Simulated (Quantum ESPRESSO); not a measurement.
# AlP: deformation potentials from strained cells

What does a small strain do to the gap and valleys of AlP? The cell was relaxed beforehand at this level; its volume lies 2.5 % under that of the starting entry.

Program: Quantum ESPRESSO 7.5. Level of theory: DFT LDA, scalar-relativistic, plane waves, PseudoDojo norm-conserving pseudopotentials. Results are calculated unless marked as measured.

## 1. Starting point

The structure is hexagonal, space group P6_3mc (No. 186). Conventional cell: a = 3.830 Å, b = 3.830 Å, c = 6.290 Å, α = 90.00°, β = 90.00°, γ = 120.00°. Nearest to Al lie 4 P at 2.35 to 2.36 Å. P has 4 Al at 2.35 to 2.36 Å nearest. Farther neighbours are not listed.

## 2. Ground state

The self-consistent density of the unstrained cell, on which its band runs build.

File scf.in:

```
&control
   calculation = 'scf'
   prefix = 'x'
   outdir = './tmp'
   pseudo_dir = './pseudo'
   tprnfor = .true.
   tstress = .true.
/
&system
   ibrav = 0
   nat = 4
   ntyp = 2
   ecutwfc = 48.0
   occupations = 'fixed'
   nbnd = 10
/
&electrons
   conv_thr = 1.0d-12
   mixing_beta = 0.7
   electron_maxstep = 100
/
ATOMIC_SPECIES
 Al     26.9815  Al.upf
 P      30.9738  P.upf
CELL_PARAMETERS angstrom
     3.829680231    0.000000000    0.000000000
    -1.914840115    3.316600368    0.000000000
     0.000000000    0.000000000    6.289820807
ATOMIC_POSITIONS crystal
 Al     0.333333333   0.666666667   0.000130265
 Al     0.666666667   0.333333333   0.500130265
 P      0.333333333   0.666666667   0.374869735
 P      0.666666667   0.333333333   0.874869735
K_POINTS automatic
 9 9 4 0 0 0
```

Command:

```console
OMP_NUM_THREADS=1 mpirun -n 4 pw.x -nk 4 -in scf.in > scf.out
```

The log of the run:

```text
Program PWSCF v.7.5

     This program is part of the open-source Quantum ESPRESSO suite
     for quantum simulation of materials; please cite
         "P. Giannozzi et al., J. Phys.:Condens. Matter 21 395502 (2009);
         "P. Giannozzi et al., J. Phys.:Condens. Matter 29 465901 (2017);
         "P. Giannozzi et al., J. Chem. Phys. 152 154105 (2020);
     in publications or presentations arising from this work. More details at

     Message from routine setup:
[...]
Total force =     0.000017     Total SCF correction =     0.000000

     Computing stress (Cartesian axis) and pressure

          total   stress  (Ry/bohr**3)                   (kbar)     P=       -0.01
  -0.00000038   0.00000000   0.00000000           -0.06        0.00        0.00
   0.00000000  -0.00000038   0.00000000            0.00       -0.06        0.00
   0.00000000   0.00000000   0.00000045            0.00        0.00        0.07

     Writing all to output data dir ./tmp/x.save/ :
     XML data file, charge density, pseudopotentials, collected wavefunctions

   JOB DONE.
[key lines of the parts left out:]
!    total energy              =     -37.44801784 Ry
convergence has been achieved in  17 iterations
```

Elapsed: 8.2 s, on 4 MPI ranks of Arm Neoverse V1, shared host; peak memory 0.08 GiB.

Numbers from this step:

| Item | Value |
| --- | --- |
| free energy | -509.5062 eV |
| energy per atom | -127.3766 eV |
| volume per atom | 19.97 Å³ |
| pressure | -0.001667 GPa |
| gap on the ground-state mesh | 1.830 eV |

At this level the gap is 1.83 eV on the k-mesh of the self-consistent run, which can miss the band edges.

## 3. Effective masses

The curvature is taken from levels at small steps around each extremum, in 13 directions and at two step lengths.

File bands.in:

```
&control
  verbosity = 'high'
   calculation = 'bands'
   prefix = 'x'
   outdir = './tmp'
   pseudo_dir = './pseudo'
/
&system
  nbnd = 18
   ibrav = 0
   nat = 4
   ntyp = 2
   ecutwfc = 48.0
   occupations = 'fixed'
/
&electrons
  diago_full_acc = .true.
  diago_thr_init = 1.0d-9
   conv_thr = 1.0d-12
   mixing_beta = 0.7
   electron_maxstep = 100
/
ATOMIC_SPECIES
 Al     26.9815  Al.upf
 P      30.9738  P.upf
CELL_PARAMETERS angstrom
     3.829680231    0.000000000    0.000000000
    -1.914840115    3.316600368    0.000000000
     0.000000000    0.000000000    6.289820807
ATOMIC_POSITIONS crystal
 Al     0.333333333   0.666666667   0.000130265
 Al     0.666666667   0.333333333   0.500130265
 P      0.333333333   0.666666667   0.374869735
 P      0.666666667   0.333333333   0.874869735
K_POINTS crystal
 212
   0.000000000 -0.500000000  0.000000000 1
   0.024380502 -0.512190251  0.000000000 1
   0.000000000 -0.478885866  0.000000000 1
   0.000000000 -0.500000000  0.040042243 1
   0.017239618 -0.493689862  0.000000000 1
   0.017239618 -0.523549756  0.000000000 1
   0.017239618 -0.508619809  0.028314141 1
   0.017239618 -0.508619809 -0.028314141 1
      [... 204 more points cut here ...]
```

Command:

```console
OMP_NUM_THREADS=1 mpirun -n 4 pw.x -nk 4 -in bands.in > bands.out
```

The log of the run:

```text
[banner, memory and clock lines left out]
Program PWSCF v.7.5

     Atomic positions and unit cell read from directory:
     ./tmp/x.save/

     Message from routine setup:
     using ibrav=0 with symmetry is DISCOURAGED, use correct ibrav instead

     G-vector sticks info

     bravais-lattice index     =            0
     lattice parameter (alat)  =       7.2370  a.u.
     unit-cell volume          =     539.1263 (a.u.)^3
     number of atoms/cell      =            4
     number of atomic types    =            2
     number of electrons       =        16.00
[...]
-4.9273  -4.2011  -0.3917   0.5183   1.4878   2.8414   2.9810   4.2164
[...]
15.8589  16.2651

          k = 0.0000-0.5530 0.0000 (  3034 PWs)   bands (ev):

[...]
15.8404  16.2588

          k = 0.0000-0.5774 0.0244 (  3032 PWs)   bands (ev):

[...]
15.8759  16.3649

     [... levels at further points cut ...]
          k = 0.0106-0.0106-0.0106 (  3009 PWs)   bands (ev):

    -6.6146  -4.8793  -0.6564   4.1541   4.1658   4.9865   5.1087   5.1195
     7.4834   8.3973   9.2943   9.3031   9.7973  10.8817  10.8908  12.2534
    12.2651  14.1509

     XML data file, pseudopotentials, collected wavefunctions
```

It took 37 s on 4 MPI ranks; peak memory 0.08 GiB.

Numbers from this step:

```yaml
gap: 1.789 eV
least_direct_gap_at_the_extrema: 2.347 eV
```

Principal masses from central differences at 0.008 and 0.03 1/Å; none where several bands meet, where no mass tensor could be fitted or where the gap at the point is too small for a parabola; 0.04 and 0.08 1/Å away from Γ, extrapolated to zero step, since the plane-wave count jumps with k; further search points (duplicates, points on the flank of a listed extremum, points without a mass tensor) are left out. Band extrema:

| band | point | k1 | k2 | k3 | valleys in the zone | degeneracy | E - E_VBM (eV) | direct gap there (eV) | m1 (m_e) | m2 (m_e) | m3 (m_e) | DOS mass of one valley (m_e) | conductivity mass (m_e) | non-parabolicity (1/eV) |
| --- | --- | --- | --- | --- | --- | --- | --- | --- | --- | --- | --- | --- | --- | --- |
| conduction | M | 0 | 0.5 | 0 | 3 | 1 | 1.789 | 2.665 | 0.131 | 1.02 | 1.02 | 0.515 | 0.314 | - |
| conduction | K | 0.3333 | 0.3333 | 0 | 2 | 1 | 2.035 | 4.569 | 0.276 | 0.468 | 0.468 | 0.392 | 0.38 | - |
| valence | Γ | 0 | 0 | 0 | 1 | 2 | 0 | 2.347 | - | - | - | - | - | - |

The refined gap is 1.789 eV, 41 meV under the value on the ground-state mesh, which misses an extremum.

## 4. Ground state of the strained cell: uniform, +1 %

Uniform scaling of the cell gives the volume potentials and the stiffness against it.

The cell differs from the one that the last finished run ended in (a 3.830 → 3.868 Å, b 3.830 → 3.868 Å, c 6.290 → 6.353 Å).

File relax.in:

```
&control
   calculation = 'relax'
   prefix = 'x'
   outdir = './tmp'
   pseudo_dir = './pseudo'
   tprnfor = .true.
   tstress = .true.
   forc_conv_thr = 1.5d-04
   etot_conv_thr = 1.0d-06
   nstep = 40
/
&system
   ibrav = 0
   nat = 4
   ntyp = 2
   ecutwfc = 48.0
   occupations = 'fixed'
   nbnd = 10
/
&electrons
   conv_thr = 1.0d-10
   mixing_beta = 0.7
   electron_maxstep = 100
/
&ions
/
ATOMIC_SPECIES
 Al     26.9815  Al.upf
 P      30.9738  P.upf
CELL_PARAMETERS angstrom
     3.867977033    0.000000000    0.000000000
    -1.933988516    3.349766372    0.000000000
     0.000000000    0.000000000    6.352719015
ATOMIC_POSITIONS crystal
 Al     0.333333333   0.666666667   0.000130265
 Al     0.666666667   0.333333333   0.500130265
 P      0.333333333   0.666666667   0.374869735
 P      0.666666667   0.333333333   0.874869735
K_POINTS automatic
 6 6 4 0 0 0
```

Command:

```console
OMP_NUM_THREADS=1 mpirun -n 4 pw.x -nk 4 -in relax.in > relax.out
```

The log of the run:

```text
[banner, memory and clock lines left out]
Program PWSCF v.7.5

     Message from routine setup:
     using ibrav=0 with symmetry is DISCOURAGED, use correct ibrav instead

     G-vector sticks info

     bravais-lattice index     =            0
     lattice parameter (alat)  =       7.3094  a.u.
     unit-cell volume          =     555.4624 (a.u.)^3
     number of atoms/cell      =            4
     number of atomic types    =            2
     number of electrons       =        16.00
[...]
bfgs converged in   3 scf cycles and   2 bfgs steps
     (criteria: energy <  1.0E-06 Ry, force <  1.5E-04 Ry/Bohr)

     End of BFGS Geometry Optimization

     Final energy             =     -37.4458719112 Ry

     File ./tmp/x.bfgs deleted, as requested
Begin final coordinates

ATOMIC_POSITIONS (crystal)
[...]
P                0.3333333330        0.6666666670        0.3749192268
P                0.6666666670        0.3333333330        0.8749192268
End final coordinates

     XML data file, charge density, pseudopotentials, collected wavefunctions
[key lines of the parts left out:]
!    total energy              =     -37.44587191 Ry
convergence has been achieved in   5 iterations
```

The job ended after 11 s (4 MPI ranks; peak memory 0.19 GiB; 42 s of CPU time).

No atom moved by 0.005 Å in the relaxation.

## 5. Strained cell: uniform, +1 %

The levels at the band extrema in this cell.

File bands.in:

```
&control
  verbosity = 'high'
   calculation = 'bands'
   prefix = 'x'
   outdir = './tmp'
   pseudo_dir = './pseudo'
/
&system
  nbnd = 16
   ibrav = 0
   nat = 4
   ntyp = 2
   ecutwfc = 48.0
   occupations = 'fixed'
/
&electrons
  diago_full_acc = .true.
  diago_thr_init = 1.0d-9
   conv_thr = 1.0d-10
   mixing_beta = 0.7
   electron_maxstep = 100
/
ATOMIC_SPECIES
 Al     26.9815  Al.upf
 P      30.9738  P.upf
CELL_PARAMETERS angstrom
     3.867977033    0.000000000    0.000000000
    -1.933988516    3.349766372    0.000000000
     0.000000000    0.000000000    6.352719015
ATOMIC_POSITIONS crystal
 Al     0.333333333   0.666666667   0.000080773
 Al     0.666666667   0.333333333   0.500080773
 P      0.333333333   0.666666667   0.374919227
 P      0.666666667   0.333333333   0.874919227
K_POINTS crystal
 8
   0.500000000  0.500000000  0.000000000 1
   0.000000000  0.500000000  0.000000000 1
   0.500000000  0.000000000  0.000000000 1
   0.500000000  0.500000000 -0.370019804 1
   0.000000000  0.500000000 -0.370019804 1
   0.500000000  0.000000000 -0.370019804 1
   0.333333333  0.333333333  0.000000000 1
   0.000000000  0.000000000  0.000000000 1
```

Command:

```console
OMP_NUM_THREADS=1 mpirun -n 4 pw.x -nk 4 -in bands.in > bands.out
```

The log of the run:

```text
[banner, memory and clock lines left out]
Program PWSCF v.7.5

     Atomic positions and unit cell read from directory:
     ./tmp/x.save/

     Message from routine setup:
     using ibrav=0 with symmetry is DISCOURAGED, use correct ibrav instead

     G-vector sticks info

     bravais-lattice index     =            0
     lattice parameter (alat)  =       7.3094  a.u.
     unit-cell volume          =     555.4624 (a.u.)^3
     number of atoms/cell      =            4
     number of atomic types    =            2
     number of electrons       =        16.00
[...]
k = 0.0000 0.5774 0.0000 (  3118 PWs)   bands (ev):

    -5.1098  -4.4123  -0.5789   0.3073   1.3048   2.6499   2.7755   3.9794
[...]
k = 0.5000 0.2887 0.0000 (  3118 PWs)   bands (ev):

[...]
k = 0.5000 0.8660-0.2253 (  3130 PWs)   bands (ev):

[...]
[... levels at further points cut ...]
          k = 0.0000 0.0000 0.0000 (  3039 PWs)   bands (ev):

    -6.7274  -5.0622  -0.8094   3.9077   3.9077   4.7173   4.8347   4.8347
     7.0826   7.8457   8.9827   8.9827   9.4527  10.5436  10.5436  11.9744

     XML data file, pseudopotentials, collected wavefunctions
```

Wall time 2.1 s (4 MPI ranks); peak memory 0.19 GiB.

From the highest filled level of the list; bands 1 to 8 are filled. Levels at the listed points:

| k1 | k2 | k3 | band 6 (eV) | band 7 (eV) | band 8 (eV) | band 9 (eV) | band 10 (eV) | band 11 (eV) |
| --- | --- | --- | --- | --- | --- | --- | --- | --- |
| 0.5 | 0.5 | 0 | -2.185 | -2.059 | -0.8552 | 1.812 | 3.264 | 3.856 |
| 0 | 0.5 | 0 | -2.185 | -2.059 | -0.8552 | 1.812 | 3.264 | 3.856 |
| 0.5 | 0 | 0 | -2.185 | -2.059 | -0.8552 | 1.812 | 3.264 | 3.856 |
| 0.5 | 0.5 | -0.37 | -1.871 | -1.384 | -1.364 | 1.934 | 2.226 | 3.536 |
| 0 | 0.5 | -0.37 | -1.871 | -1.384 | -1.364 | 1.934 | 2.226 | 3.536 |
| 0.5 | 0 | -0.37 | -1.871 | -1.384 | -1.364 | 1.934 | 2.226 | 3.536 |
| 0.3333 | 0.3333 | 0 | -2.612 | -2.612 | -2.449 | 2.11 | 5.981 | 5.981 |
| 0 | 0 | 0 | -0.1173 | 0 | 0 | 2.248 | 3.011 | 4.148 |

## 6. Ground state of the strained cell: uniform, -1 %

The same strain reversed: the difference of the two runs gives the linear term.

The cell differs from the one that the last finished run ended in (a 3.868 → 3.791 Å, b 3.868 → 3.791 Å, c 6.353 → 6.227 Å).

relax.in: that of step 4 with these lines changed.

```diff
@@ -30,5 +30,5 @@
 CELL_PARAMETERS angstrom
-     3.867977033    0.000000000    0.000000000
-    -1.933988516    3.349766372    0.000000000
-     0.000000000    0.000000000    6.352719015
+     3.791383428    0.000000000    0.000000000
+    -1.895691714    3.283434365    0.000000000
+     0.000000000    0.000000000    6.226922599
 ATOMIC_POSITIONS crystal
```

Command:

```console
OMP_NUM_THREADS=1 mpirun -n 4 pw.x -nk 4 -in relax.in > relax.out
```

The log of the run:

```text
[banner, memory and clock lines left out]
Program PWSCF v.7.5

     Message from routine setup:
     using ibrav=0 with symmetry is DISCOURAGED, use correct ibrav instead

     G-vector sticks info

     bravais-lattice index     =            0
     lattice parameter (alat)  =       7.1647  a.u.
     unit-cell volume          =     523.1137 (a.u.)^3
     number of atoms/cell      =            4
     number of atomic types    =            2
     number of electrons       =        16.00
[...]
(criteria: energy <  1.0E-06 Ry, force <  1.5E-04 Ry/Bohr)

     End of BFGS Geometry Optimization

     Final energy             =     -37.4457146248 Ry
Begin final coordinates

ATOMIC_POSITIONS (crystal)
Al               0.3333333330        0.6666666670        0.0001302650
Al               0.6666666670        0.3333333330        0.5001302650
P                0.3333333330        0.6666666670        0.3748697350
P                0.6666666670        0.3333333330        0.8748697350
End final coordinates

     XML data file, charge density, pseudopotentials, collected wavefunctions
[key lines of the parts left out:]
!    total energy              =     -37.44571462 Ry
convergence has been achieved in  14 iterations
```

The job ended after 4.9 s (4 MPI ranks; peak memory 0.19 GiB).

Hardly anything moved in the relaxation; the energy changed by under 0.2 meV an atom.

## 7. Strained cell: uniform, -1 %

bands.in: that of step 5 with these lines changed.

```diff
@@ -26,10 +26,10 @@
 CELL_PARAMETERS angstrom
-     3.867977033    0.000000000    0.000000000
-    -1.933988516    3.349766372    0.000000000
-     0.000000000    0.000000000    6.352719015
+     3.791383428    0.000000000    0.000000000
+    -1.895691714    3.283434365    0.000000000
+     0.000000000    0.000000000    6.226922599
 ATOMIC_POSITIONS crystal
- Al     0.333333333   0.666666667   0.000080773
- Al     0.666666667   0.333333333   0.500080773
- P      0.333333333   0.666666667   0.374919227
- P      0.666666667   0.333333333   0.874919227
+ Al     0.333333333   0.666666667   0.000130265
+ Al     0.666666667   0.333333333   0.500130265
+ P      0.333333333   0.666666667   0.374869735
+ P      0.666666667   0.333333333   0.874869735
 K_POINTS crystal
```

Command:

```console
OMP_NUM_THREADS=1 mpirun -n 4 pw.x -nk 4 -in bands.in > bands.out
```

The log of the run:

```text
[banner, memory and clock lines left out]
Program PWSCF v.7.5

     Atomic positions and unit cell read from directory:
     ./tmp/x.save/

     Message from routine setup:
     using ibrav=0 with symmetry is DISCOURAGED, use correct ibrav instead

     G-vector sticks info

     bravais-lattice index     =            0
     lattice parameter (alat)  =       7.1647  a.u.
     unit-cell volume          =     523.1137 (a.u.)^3
     number of atoms/cell      =            4
     number of atomic types    =            2
     number of electrons       =        16.00
[...]
k = 0.0000 0.5774 0.0000 (  2950 PWs)   bands (ev):

    -4.7397  -3.9769  -0.2052   0.7354   1.6781   3.1065   3.2023   4.5259
[...]
k = 0.5000 0.2887 0.0000 (  2950 PWs)   bands (ev):

[...]
k = 0.5000 0.8660-0.2253 (  2936 PWs)   bands (ev):

[...]
[... levels at further points cut ...]
          k = 0.0000 0.0000 0.0000 (  2923 PWs)   bands (ev):

    -6.4982  -4.6822  -0.5048   4.4451   4.4451   5.2958   5.4254   5.4254
     7.8675   8.9309   9.6253   9.6253  10.1509  11.2411  11.2411  12.5722

     XML data file, pseudopotentials, collected wavefunctions
```

Elapsed: 1.8 s, on 4 MPI ranks; peak memory 0.19 GiB; 6.7 s of CPU time.

From the highest filled level of the list; bands 1 to 8 are filled. Levels at the listed points:

| k1 | k2 | k3 | band 6 (eV) | band 7 (eV) | band 8 (eV) | band 9 (eV) | band 10 (eV) | band 11 (eV) |
| --- | --- | --- | --- | --- | --- | --- | --- | --- |
| 0.5 | 0.5 | 0 | -2.319 | -2.223 | -0.8995 | 1.756 | 3.282 | 3.99 |
| 0 | 0.5 | 0 | -2.319 | -2.223 | -0.8995 | 1.756 | 3.282 | 3.99 |
| 0.5 | 0 | 0 | -2.319 | -2.223 | -0.8995 | 1.756 | 3.282 | 3.99 |
| 0.5 | 0.5 | -0.37 | -1.987 | -1.47 | -1.448 | 1.949 | 2.213 | 3.543 |
| 0 | 0.5 | -0.37 | -1.987 | -1.47 | -1.448 | 1.949 | 2.213 | 3.543 |
| 0.5 | 0 | -0.37 | -1.987 | -1.47 | -1.448 | 1.949 | 2.213 | 3.543 |
| 0.3333 | 0.3333 | 0 | -2.792 | -2.792 | -2.625 | 1.953 | 6.114 | 6.265 |
| 0 | 0 | 0 | -0.1296 | 0 | 0 | 2.442 | 3.506 | 4.2 |

## 8. Ground state of the strained cell: along x, +1 %

A stretch along x gives the potentials and stresses for that axis.

The cell differs from the one that the last finished run ended in (a 3.791 → 3.868 Å, b 3.791 → 3.839 Å, c 6.227 → 6.290 Å, γ 120.0 → 120.2°).

relax.in: that of step 6 with these lines changed.

```diff
@@ -30,5 +30,5 @@
 CELL_PARAMETERS angstrom
-     3.791383428    0.000000000    0.000000000
-    -1.895691714    3.283434365    0.000000000
-     0.000000000    0.000000000    6.226922599
+     3.867977033    0.000000000    0.000000000
+    -1.933988516    3.316600368    0.000000000
+     0.000000000    0.000000000    6.289820807
 ATOMIC_POSITIONS crystal
```

Command:

```console
OMP_NUM_THREADS=1 mpirun -n 4 pw.x -nk 4 -in relax.in > relax.out
```

The log of the run:

```text
[banner, memory and clock lines left out]
Program PWSCF v.7.5

     Message from routine setup:
     using ibrav=0 with symmetry is DISCOURAGED, use correct ibrav instead

     G-vector sticks info

     bravais-lattice index     =            0
     lattice parameter (alat)  =       7.3094  a.u.
     unit-cell volume          =     544.5176 (a.u.)^3
     number of atoms/cell      =            4
     number of atomic types    =            2
     number of electrons       =        16.00
[...]
bfgs converged in  11 scf cycles and  10 bfgs steps
     (criteria: energy <  1.0E-06 Ry, force <  1.5E-04 Ry/Bohr)

     End of BFGS Geometry Optimization

     Final energy             =     -37.4470089906 Ry

     File ./tmp/x.bfgs deleted, as requested
Begin final coordinates

ATOMIC_POSITIONS (crystal)
[...]
P                0.3321336844        0.6642673698        0.3752815147
P                0.6678663156        0.3357326302        0.8752815147
End final coordinates

     XML data file, charge density, pseudopotentials, collected wavefunctions
[key lines of the parts left out:]
!    total energy              =     -37.44700899 Ry
convergence has been achieved in   6 iterations
```

Run time: 47 s. Hardware: 4 MPI ranks; peak memory 0.19 GiB.

Relaxation path:

| step | energy less that of the first step (eV) | largest force (eV/Å) |
| --- | --- | --- |
| 1 | 0.0000 | 0.0934 |
| 2 | -0.0005 | 0.0590 |
| 3 | -0.0008 | 0.0221 |
| 4 | -0.0008 | 0.0053 |
| 5 | -0.0008 | 0.0058 |
| 6 | -0.0008 | 0.0061 |
| 7 | -0.0008 | 0.0061 |
| 8 | -0.0009 | 0.0059 |
| 9 | -0.0009 | 0.0054 |
| 10 | -0.0009 | 0.0044 |
| 11 | -0.0009 | 0.0027 |

The relaxation ends 0.2 meV an atom lower, with a largest force of 0.0027 eV/Å.

(Continued in part 2 of 3.)

[Launcher and loader lines and one remark on files are left out of these logs.]

[Logs are printed without paths, hosts, clocks, repeated set-up lines and the standing remarks that a program may print on its own settings, such as how far it seeks lower states.]

[Hosts, paths, dates, database ids (printed as entryN), source tags and the programs' standing remarks are cut or masked in the printed files.]
